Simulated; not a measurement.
# SiO2 (Stishovite): a band-gap study from PBE to G0W0 at the band limit

Aim: a best estimate of the quasiparticle gap of SiO2 (Stishovite), with each correction and its cost laid out.

Method: density functionals, hybrids, G0W0, plane waves, PAW.

Most raw output is cut from this account.

In doubt: masses and optical values from hybrid runs of this build are listed as unsure (step 14), which bears on the screening that GW takes from such a start.

### 1. Starting point

The structure is tetragonal, space group P4_2/mnm (No. 136). Conventional cell: a = 4.177 Å, b = 4.177 Å, c = 2.665 Å, α = 90.00°, β = 90.00°, γ = 90.00°. Si has 6 O at 1.76 to 1.81 Å nearest. Nearest to O lie 3 Si at 1.76 to 1.81 Å. Farther neighbours and most contacts between anions are not listed.

The cell and positions come from the Crystallography Open Database and are kept as given unless a step says otherwise. The default PAW set here is soft_2. Its files were made with PBE.

### 2. PBE bands

Levels along a band path, at the cheap level, show where the edges lie and whether the meshes to come will hold them.

This step: DFT, PBE, plane waves, PAW.

The input, input.yaml:

```yaml
crystal:
  lattice:
    - [4.1773, 0.0, 0.0]
    - [0.0, 4.1773, 0.0]
    - [0.0, 0.0, 2.6652]
  atoms:
    - { symbol: Si, position: [0.0, 0.0, 0.0] }
    - { symbol: Si, position: [0.5, 0.5, 0.5] }
    - { symbol: O, position: [0.3059, 0.3059, 0.0] }
    - { symbol: O, position: [0.1941, 0.8059, 0.5] }
    - { symbol: O, position: [0.6941, 0.6941, 0.0] }
    - { symbol: O, position: [0.8059, 0.1941, 0.5] }
kpoints:
  mp_grid: { grid: [6, 6, 8] }
  band_path:
    path:
      - [[0.0, 0.0, 0.0], [0.0, 0.5, 0.0], [0.5, 0.5, 0.0], [0.0, 0.0, 0.0], [0.0, 0.0, 0.5], [0.0, 0.5, 0.5], [0.5, 0.5, 0.5], [0.0, 0.0, 0.5]]
      - [[0.0, 0.5, 0.0], [0.0, 0.5, 0.5]]
      - [[0.5, 0.5, 0.0], [0.5, 0.5, 0.5]]
    npoints: 10
hamiltonian:
  xc: pbe
scf:
  occupations: { method: fermi_dirac, width: 0.02 }
  n_extra_bands: 6
output:
  eigenvalues: true
  write_density: true
  write_potential: true
  elf: true
  volumetric_format: npy
```

The run is started by

```
dft run input.yaml --threads 3 --pin off --max-ram 92160MiB --backend cuda --events-out ev --progress --plain --runs-dir out --devices 1 --max-vram 13GiB
```

It took 9.5 s on 1 × NVIDIA H100 80GB HBM3 (shared by 6 runs) with 3 threads of AMD EPYC 7R13 (Zen 3), shared host; peak memory 0.88 GiB; 3.9 s of CPU time.

This step gave:

```
filled bands         : 16
gap                  : 5.638 eV
valence top at       : Γ
conduction bottom at : Γ
least direct gap     : 5.638 eV
```

The gap is direct, at Γ.

The electronic bands at the labelled points (eV, zero at the top of the highest nominally filled band):

| point | band 13 | band 14 | band 15 | band 16 | band 17 | band 18 | band 19 | band 20 |
| --- | --- | --- | --- | --- | --- | --- | --- | --- |
| Γ | -2.50 | -0.88 | -0.88 | 0.00 | 5.64 | 6.74 | 8.55 | 8.55 |
| halfway | -2.47 | -2.08 | -0.99 | -0.46 | 6.52 | 7.26 | 8.72 | 8.76 |
| X | -2.68 | -2.68 | -1.07 | -1.07 | 7.77 | 7.77 | 9.13 | 9.13 |
| halfway | -2.92 | -2.92 | -1.48 | -1.48 | 7.57 | 7.57 | 9.61 | 9.61 |
| M | -2.68 | -2.68 | -2.28 | -2.28 | 7.46 | 7.46 | 10.11 | 10.11 |
| halfway | -2.56 | -2.50 | -1.45 | -0.81 | 6.81 | 7.69 | 8.73 | 9.50 |
| Γ | -2.50 | -0.88 | -0.88 | 0.00 | 5.64 | 6.74 | 8.55 | 8.55 |
| halfway | -4.40 | -1.51 | -1.51 | -0.79 | 7.52 | 9.89 | 10.24 | 11.31 |
| Z | -3.08 | -3.08 | -2.68 | -2.68 | 9.14 | 9.14 | 12.68 | 12.68 |
| halfway | -2.80 | -2.80 | -2.26 | -2.26 | 9.03 | 9.03 | 10.87 | 10.87 |
| R | -2.28 | -2.28 | -1.76 | -1.76 | 8.82 | 8.82 | 9.91 | 9.91 |
| halfway | -2.25 | -2.25 | -1.63 | -1.63 | 7.75 | 7.75 | 10.76 | 10.76 |
| A | -1.76 | -1.76 | -1.56 | -1.56 | 7.22 | 7.22 | 11.06 | 11.06 |
| halfway | -2.57 | -2.47 | -2.33 | -1.84 | 8.06 | 8.57 | 10.63 | 11.80 |
| Z | -3.08 | -3.08 | -2.68 | -2.68 | 9.14 | 9.14 | 12.68 | 12.68 |
| jump to X | -2.68 | -2.68 | -1.07 | -1.07 | 7.77 | 7.77 | 9.13 | 9.13 |
| halfway | -2.87 | -2.87 | -1.44 | -1.44 | 9.10 | 9.10 | 10.59 | 10.59 |
| R | -2.28 | -2.28 | -1.76 | -1.76 | 8.82 | 8.82 | 9.91 | 9.91 |
| jump to M | -2.68 | -2.68 | -2.28 | -2.28 | 7.46 | 7.46 | 10.11 | 10.11 |
| halfway | -1.94 | -1.94 | -1.71 | -1.71 | 8.17 | 8.17 | 11.56 | 11.56 |
| A | -1.76 | -1.76 | -1.56 | -1.56 | 7.22 | 7.22 | 11.06 | 11.06 |

Electrostatic potential energy in the ab plane at fractional z = 0.000, with atoms of Si and O within 0.2 Å of it. With pseudopotentials it is smooth inside the atoms' cores, unlike the true potential.

Values in eV, 14 rows by 14 columns, each cell a mean:
```
-46 -42 -18   2  11  14  16  16  15  13   8  -1 -29 -44
-35 -26  -6   6  12  14  15  15  13   6   3   2 -13 -29
 -4   0   6  10  13  14  14  13  -7 -23 -26 -14   2  -1
  8   9  11  12  14  14  13   7 -22 -38 -40 -26   3   8
 14  14  14  14  13  12  11   5 -23 -38 -38 -23   6  13
 15  15  15  14  12  11  10   8  -9 -23 -22  -7  13  15
 16  16  15  13   9   8   8   8   8   5   7  13  15  16
 16  15  12  -2 -13 -10   5   8  10  11  13  14  15  16
 14  14  -2 -25 -38 -33 -10   8  11  12  14  14  14  14
 11  11  -8 -31 -46 -38 -13   9  12  13  14  13  12  11
  0   3  -4 -22 -31 -25  -2  13  14  14  12  10   6   2
-22 -15  -1  -3  -8  -2  12  15  15  14  11   6  -6 -18
-46 -39 -15   3  11  14  15  16  15  14   9   0 -26 -42
-47 -46 -22   0  11  14  16  16  15  14   8  -4 -35 -46
```
Columns run along a (4.2 Å; values clipped at the 3rd and 97th percentile), rows up along b (4.2 Å). Atoms in or near the plane, at fractional coordinates: Si at (0.00, 0.00), O at (0.31, 0.31), O at (0.69, 0.69).

ELF in the ab plane at fractional z = 0.000, with atoms of Si and O within 0.2 Å of it. It is the smooth field of the valence electrons, not physical close to the nuclei.

Values, 14 rows by 14 columns, each cell a mean:
```
0.12 0.08 0.14 0.14 0.07 0.03 0.03 0.11 0.33 0.44 0.48 0.49 0.32 0.14
0.09 0.12 0.18 0.14 0.06 0.03 0.09 0.39 0.72 0.78 0.79 0.80 0.67 0.32
0.17 0.16 0.14 0.09 0.04 0.03 0.24 0.66 0.84 0.78 0.77 0.85 0.80 0.49
0.14 0.10 0.08 0.05 0.03 0.04 0.32 0.71 0.78 0.51 0.47 0.77 0.79 0.48
0.07 0.04 0.03 0.03 0.04 0.06 0.26 0.62 0.72 0.48 0.51 0.78 0.78 0.44
0.04 0.02 0.06 0.11 0.15 0.12 0.16 0.41 0.71 0.72 0.78 0.84 0.72 0.33
0.03 0.12 0.41 0.59 0.62 0.49 0.23 0.17 0.41 0.62 0.71 0.66 0.39 0.11
0.07 0.35 0.74 0.82 0.79 0.73 0.51 0.23 0.16 0.26 0.32 0.24 0.09 0.03
0.15 0.54 0.83 0.77 0.52 0.61 0.73 0.49 0.12 0.06 0.04 0.03 0.03 0.03
0.20 0.58 0.83 0.68 0.30 0.52 0.79 0.62 0.15 0.04 0.03 0.04 0.06 0.07
0.25 0.60 0.85 0.80 0.68 0.77 0.82 0.59 0.11 0.03 0.05 0.09 0.14 0.14
0.19 0.53 0.83 0.85 0.83 0.83 0.74 0.41 0.06 0.03 0.08 0.14 0.18 0.14
0.11 0.22 0.53 0.60 0.58 0.54 0.35 0.12 0.02 0.04 0.10 0.16 0.12 0.08
0.29 0.11 0.19 0.25 0.20 0.15 0.07 0.03 0.04 0.07 0.14 0.17 0.09 0.12
```
Columns run along a (4.2 Å), rows up along b (4.2 Å). Atoms in or near the plane, at fractional coordinates: Si at (0.00, 0.00), O at (0.31, 0.31), O at (0.69, 0.69).

### 3. LDA

Another semilocal functional, at almost no cost, to see the spread among them.

This step: DFT, LDA, plane waves, PAW.

input.yaml, the sections that differ from step 2:

```yaml
kpoints:
  mp_grid: { grid: [6, 6, 8] }
  band_path:
    path:
      - [0.0, 0.0, 0.0]
      - [0.0, 0.5, 0.0]
      - [0.5, 0.5, 0.0]
      - [0.0, 0.0, 0.5]
      - [0.0, 0.5, 0.5]
      - [0.5, 0.5, 0.5]
    npoints: 1
hamiltonian:
  xc: lda
scf:
  occupations: { method: fixed }
  n_extra_bands: 6
# crystal, output: as in step 2
```

Wall time 4.8 s (1 × NVIDIA H100 80GB HBM3 (shared by 6 runs) with 3 threads); peak memory 0.85 GiB.

This step gave:

```yaml
gap: 5.615 eV
valence_top_at: Γ
conduction_bottom_at: Γ
least_direct_gap: 5.615 eV
```

The gap stands −0.02 eV against PBE.

### 4. PBEsol

This step: DFT, PBEsol, plane waves, PAW.

Changes to input.yaml since step 3:

```diff
@@ -24,3 +24,3 @@
 hamiltonian:
-  xc: lda
+  xc: pbesol
 scf:
@@ -30,5 +30 @@
   eigenvalues: true
-  write_density: true
-  write_potential: true
-  elf: true
-  volumetric_format: npy
```

Wall time 12 s (1 × NVIDIA H100 80GB HBM3 (shared by 6 runs) with 3 threads); peak memory 0.89 GiB.

This step gave:

```yaml
gap: 5.586 eV
valence_top_at: Γ
conduction_bottom_at: Γ
least_direct_gap: 5.586 eV
```

The gap stands −0.05 eV against PBE.

### 5. r2SCAN

The meta-GGA depends on the orbitals through the kinetic-energy density, which usually opens the gap somewhat.

This step: DFT, r2SCAN, plane waves, PAW.

Changes to input.yaml since step 4:

```diff
@@ -24,3 +24,3 @@
 hamiltonian:
-  xc: pbesol
+  xc: r2scan
 scf:
```

Elapsed: 8.9 s, on 1 × NVIDIA H100 80GB HBM3 (shared by 6 runs) with 3 threads; peak memory 0.89 GiB.

This step gave:

| Quantity | Value |
| --- | --- |
| gap | 6.598 eV |
| valence top at | Γ |
| conduction bottom at | Γ |
| least direct gap | 6.598 eV |

The gap stands +0.96 eV against PBE.

### 6. HSE06

The screened hybrid is the usual rung above semilocal functionals: a quarter of exact exchange, cut off beyond a few ångström.

This step: DFT, HSE06, plane waves, PAW.

Changes to input.yaml since step 5:

```diff
@@ -13,3 +13,3 @@
 kpoints:
-  mp_grid: { grid: [6, 6, 8] }
+  mp_grid: { grid: [4, 4, 6] }
   band_path:
@@ -24,3 +24,3 @@
 hamiltonian:
-  xc: r2scan
+  xc: hse06
 scf:
```

It took 12 s on 1 × NVIDIA H100 80GB HBM3 (shared by 6 runs) with 3 threads; peak memory 1.3 GiB.

Numbers from this step:

```
gap                  : 7.749 eV
valence top at       : Γ
conduction bottom at : Γ
least direct gap     : 7.749 eV
```

The gap stands +2.11 eV against PBE.

### 7. PBE0

PBE0 differs from HSE06 by long-range exchange, so the pair shows what that tail is worth.

This step: DFT, PBE0, plane waves, PAW.

Changes to input.yaml since step 6:

```diff
@@ -24,3 +24,3 @@
 hamiltonian:
-  xc: hse06
+  xc: pbe0
 scf:
```

Elapsed: 16 s, on 1 × NVIDIA H100 80GB HBM3 (shared by 6 runs) with 3 threads; peak memory 1.3 GiB.

Numbers from this step:

* gap: 8.520 eV
* valence top at: Γ
* conduction bottom at: Γ
* least direct gap: 8.520 eV

The gap stands +2.88 eV against PBE.

### 8. DDH-PBE0

Here the share of exact exchange is set once to one over ε∞ of the semilocal ground state, the screening that GW applies at long range.

This step: DFT, dielectric-dependent PBE0 (fraction 1/eps_inf of PBE), plane waves, PAW.

Changes to input.yaml since step 7:

```diff
@@ -12,2 +12,3 @@
     - { symbol: O, position: [0.8059, 0.1941, 0.5] }
+  host: atoms
 kpoints:
@@ -24,3 +25,6 @@
 hamiltonian:
-  xc: pbe0
+  xc:
+    exchange: pbe
+    correlation: pbe
+    exx: { coeff: inverse_dielectric }
 scf:
@@ -30 +34,5 @@
   eigenvalues: true
+  write_density: true
+  write_potential: true
+  elf: true
+  volumetric_format: npy
```

Wall time 30 s (1 × NVIDIA H100 80GB HBM3 (shared by 6 runs) with 3 threads); peak memory 1.4 GiB; 22 s of CPU time.

Numbers from this step:

```yaml
gap: 9.008 eV
valence_top_at: Γ
conduction_bottom_at: Γ
least_direct_gap: 9.008 eV
exact_exchange_fraction: 0.2915
```

The gap stands +3.37 eV against PBE; the share of exchange is 0.291, one over an ε∞ of 3.4.

### 9. Dielectric tensor

ε∞ sets how strongly the crystal screens. Perturbation theory gives it with local fields and without a sum over empty bands.

This step: dielectric response by perturbation theory, PBE, plane waves, PAW.

The input, input.yaml:

```yaml
crystal:
  lattice:
    - [4.1773, 0.0, 0.0]
    - [0.0, 4.1773, 0.0]
    - [0.0, 0.0, 2.6652]
  atoms:
    - { symbol: Si, position: [0.0, 0.0, 0.0] }
    - { symbol: Si, position: [0.5, 0.5, 0.5] }
    - { symbol: O, position: [0.3059, 0.3059, 0.0] }
    - { symbol: O, position: [0.1941, 0.8059, 0.5] }
    - { symbol: O, position: [0.6941, 0.6941, 0.0] }
    - { symbol: O, position: [0.8059, 0.1941, 0.5] }
kpoints:
  mp_grid: { grid: [6, 6, 8] }
hamiltonian:
  xc: pbe
scf:
  occupations: { method: fixed }
dielectric: {}
```

It took 21 s on 1 × NVIDIA H100 80GB HBM3 (shared by 6 runs) with 3 threads; peak memory 1.3 GiB; 27 s of CPU time.

This step gave:

```yaml
stated_error_of_eps_infinity: 0.0086
```

One over ε∞ averages 0.29, somewhat over the quarter of exact exchange in PBE0.

High-frequency dielectric tensor:

```
3.37 0.00 0.00
0.00 3.37 0.00
0.00 0.00 3.55
```

### 10. G0W0, 4×4×6 mesh, 60 empty bands, screening to 69 eV

G0W0 replaces the xc potential by the self-energy, built once from these orbitals. Only a window of levels is corrected, while the sums run over the empty bands that the input names.

This step: G0W0 on PBE, plane waves, PAW.

Changes to input.yaml since step 9:

```diff
@@ -13,3 +13,3 @@
 kpoints:
-  mp_grid: { grid: [6, 6, 8] }
+  mp_grid: { grid: [4, 4, 6] }
 hamiltonian:
@@ -18,2 +18,7 @@
   occupations: { method: fixed }
-dielectric: {}
+gw:
+  n_empty_bands: 60
+  ecut_chi: 69
+  qp_bands: [v2, c2]
+  qp_kpoints: band_edges
+  screening: { model: contour_deformation }
```

Elapsed: 12 s, on 1 × NVIDIA H100 80GB HBM3 (shared by 6 runs) with 3 threads; peak memory 0.99 GiB.

Numbers from this step:

```
bands summed                                 : 76
RPA ε∞ on this mesh (eigenvalues)            : 3.274, 3.274, 3.444
plane waves in the screening matrix          : 67
G0W0 gap on the mesh                         : 8.301 eV
k of the valence top                         : 0, 0, 0
k of the conduction bottom                   : 0, 0, 0
starting gap on the mesh                     : 5.638 eV
least direct G0W0 gap on the computed points : 8.301 eV
```

The gap on the mesh goes from 5.64 eV to 8.30 eV, a correction of +2.66 eV. Between the two edge states, bare exchange in place of the xc potential would open the gap by 11.99 eV, and correlation takes back 9.33 eV.

### 11. G0W0, 4×4×6 mesh, 171 empty bands, screening to 138 eV

Bands and screening cutoff are moved together, since each hides the error of the other.

Changes to input.yaml since step 10:

```diff
@@ -19,4 +19,4 @@
 gw:
-  n_empty_bands: 60
-  ecut_chi: 69
+  n_empty_bands: 171
+  ecut_chi: 138
   qp_bands: [v2, c2]
```

It took 12 s on 1 × NVIDIA H100 80GB HBM3 (shared by 6 runs) with 3 threads; peak memory 1.2 GiB.

This step gave:

| Quantity | Value |
| --- | --- |
| bands summed | 187 |
| RPA ε∞ on this mesh (eigenvalues) | 3.230, 3.230, 3.388 |
| plane waves in the screening matrix | 181 |
| G0W0 gap on the mesh | 8.491 eV |
| k of the valence top | 0, 0, 0 |
| k of the conduction bottom | 0, 0, 0 |
| starting gap on the mesh | 5.638 eV |
| least direct G0W0 gap on the computed points | 8.491 eV |

Against the run with 4×4×6 mesh, 60 empty bands, screening to 69 eV, the gap moves by +0.19 eV.

### 12. G0W0, 4×4×6 mesh, 368 empty bands, screening to 230 eV

Changes to input.yaml since step 11:

```diff
@@ -19,4 +19,4 @@
 gw:
-  n_empty_bands: 171
-  ecut_chi: 138
+  n_empty_bands: 368
+  ecut_chi: 230.0
   qp_bands: [v2, c2]
```

Elapsed: 19 s, on 1 × NVIDIA H100 80GB HBM3 (shared by 6 runs) with 3 threads; peak memory 1.7 GiB.

This step gave:

```
bands summed                                 : 384
RPA ε∞ on this mesh (eigenvalues)            : 3.218, 3.218, 3.383
plane waves in the screening matrix          : 351
q-points in the mesh                         : 96
G0W0 gap on the mesh                         : 8.612 eV
k of the valence top                         : 0, 0, 0
k of the conduction bottom                   : 0, 0, 0
starting gap on the mesh                     : 5.638 eV
Z at the valence top                         : 0.8094
Z at the conduction bottom                   : 0.8441
least direct G0W0 gap on the computed points : 8.612 eV
```

Against the run with 4×4×6 mesh, 171 empty bands, screening to 138 eV, the gap moves by +0.12 eV.

Limits: finite bands, cutoff and mesh; coarse k mesh. v1 is the top filled band, c1 the lowest empty one. Levels before and after the correction, in eV, zero at the valence-band top of each column:

|  | conduction bottom | valence top |
| --- | --- | --- |
| Kohn-Sham | 5.64 | 0.00 |
| G0W0 | 8.61 | 0.00 |

|  | level | occupation | energy (eV) |
| --- | --- | --- | --- |
| Kohn-Sham | Γ v2 | 2 | -0.883 |
| Kohn-Sham | Γ v1 | 2 | 0.000 |
| Kohn-Sham | Γ c1 | 0 | 5.638 |
| Kohn-Sham | Γ c2 | 0 | 6.740 |
| G0W0 | Γ v2 | 2 | -0.888 |
| G0W0 | Γ v1 | 2 | 0.000 |
| G0W0 | Γ c1 | 0 | 8.612 |
| G0W0 | Γ c2 | 0 | 9.445 |

How the two edges are built up, in eV (the quasiparticle level is the starting level plus Σx plus Σc less Vxc):

| run | edge | start | Σx | Σc | Vxc | Z | QP |
| --- | --- | --- | --- | --- | --- | --- | --- |
| 76 bands | valence top | 10.61 | -28.27 | 5.13 | -22.27 | 0.82 | 9.75 |
| 76 bands | conduction bottom | 16.25 | -13.82 | -4.19 | -19.81 | 0.85 | 18.06 |
| 187 bands | valence top | 10.61 | -28.27 | 4.75 | -22.27 | 0.81 | 9.37 |
| 187 bands | conduction bottom | 16.25 | -13.82 | -4.38 | -19.81 | 0.85 | 17.87 |
| 384 bands | valence top | 10.61 | -28.27 | 4.46 | -22.27 | 0.81 | 9.08 |
| 384 bands | conduction bottom | 16.25 | -13.82 | -4.56 | -19.81 | 0.84 | 17.69 |

### 13. G0W0@PBE, 4×4×4 mesh, 171 empty bands, screening to 138 eV

A second mesh at equal bands and cutoff isolates the sampling error. Bands and cutoff differ from the step before, so it is read against an earlier run that matches them.

Changes to input.yaml since step 12:

```diff
@@ -13,3 +13,3 @@
 kpoints:
-  mp_grid: { grid: [4, 4, 6] }
+  mp_grid: { grid: [4, 4, 4] }
 hamiltonian:
@@ -19,4 +19,4 @@
 gw:
-  n_empty_bands: 368
-  ecut_chi: 230.0
+  n_empty_bands: 171
+  ecut_chi: 138
   qp_bands: [v2, c2]
```

Run time: 8.9 s. Hardware: 1 × NVIDIA H100 80GB HBM3 (shared by 6 runs) with 3 threads; peak memory 1.1 GiB.

Numbers from this step:

```
bands summed                                 : 187
RPA ε∞ on this mesh (eigenvalues)            : 3.235, 3.235, 3.470
plane waves in the screening matrix          : 181
G0W0 gap on the mesh                         : 8.484 eV
k of the valence top                         : 0, 0, 0
k of the conduction bottom                   : 0, 0, 0
starting gap on the mesh                     : 5.636 eV
least direct G0W0 gap on the computed points : 8.484 eV
```

Against the run with 4×4×6 mesh, 171 empty bands, screening to 138 eV, the gap moves by −0.006 eV.

### 14. G0W0@HSE06, 4×4×6 mesh, 368 empty bands, screening to 230 eV

One-shot GW remembers its start. Another functional's orbitals and levels show by how much. Bands and cutoff differ from the step before, so it is read against an earlier run that matches them.

This step: G0W0 on HSE06, plane waves, PAW.

Changes to input.yaml since step 13:

```diff
@@ -13,5 +13,5 @@
 kpoints:
-  mp_grid: { grid: [4, 4, 4] }
+  mp_grid: { grid: [4, 4, 6] }
 hamiltonian:
-  xc: pbe
+  xc: hse06
 scf:
@@ -19,4 +19,4 @@
 gw:
-  n_empty_bands: 171
-  ecut_chi: 138
+  n_empty_bands: 368
+  ecut_chi: 230.0
   qp_bands: [v2, c2]
```

Wall time 41 s (1 × NVIDIA H100 80GB HBM3 (shared by 6 runs) with 3 threads); peak memory 2 GiB.

This step gave:

| Item | Value |
| --- | --- |
| bands summed | 384 |
| RPA ε∞ on this mesh (eigenvalues) | 2.834, 2.834, 2.973 |
| plane waves in the screening matrix | 351 |
| G0W0 gap on the mesh | 9.440 eV |
| k of the valence top | 0, 0, 0 |
| k of the conduction bottom | 0, 0, 0 |
| starting gap on the mesh | 7.749 eV |
| least direct G0W0 gap on the computed points | 9.440 eV |

Against the run with 4×4×6 mesh, 368 empty bands, screening to 230 eV on PBE, the gap moves by +0.83 eV, while the start moved by +2.11 eV.

(Part 1 of 2 ends here.)

[Paths, hosts, dates, memory and timing lines, banners, echoed tables and standing remarks are left out of the program output.]

[Logs are printed without paths, hosts, clocks, repeated set-up lines and the standing remarks that a program may print on its own settings, such as how far it seeks lower states.]

[Runs of the session that timed out or met a known fault of the program may be left out.]

[Cells called generated may have been cut or substituted from an entry of the Crystallography Open Database or the Materials Project.]

[Hosts, paths, dates, database ids (printed as entryN), source tags and the programs' standing remarks are cut or masked in the printed files.]
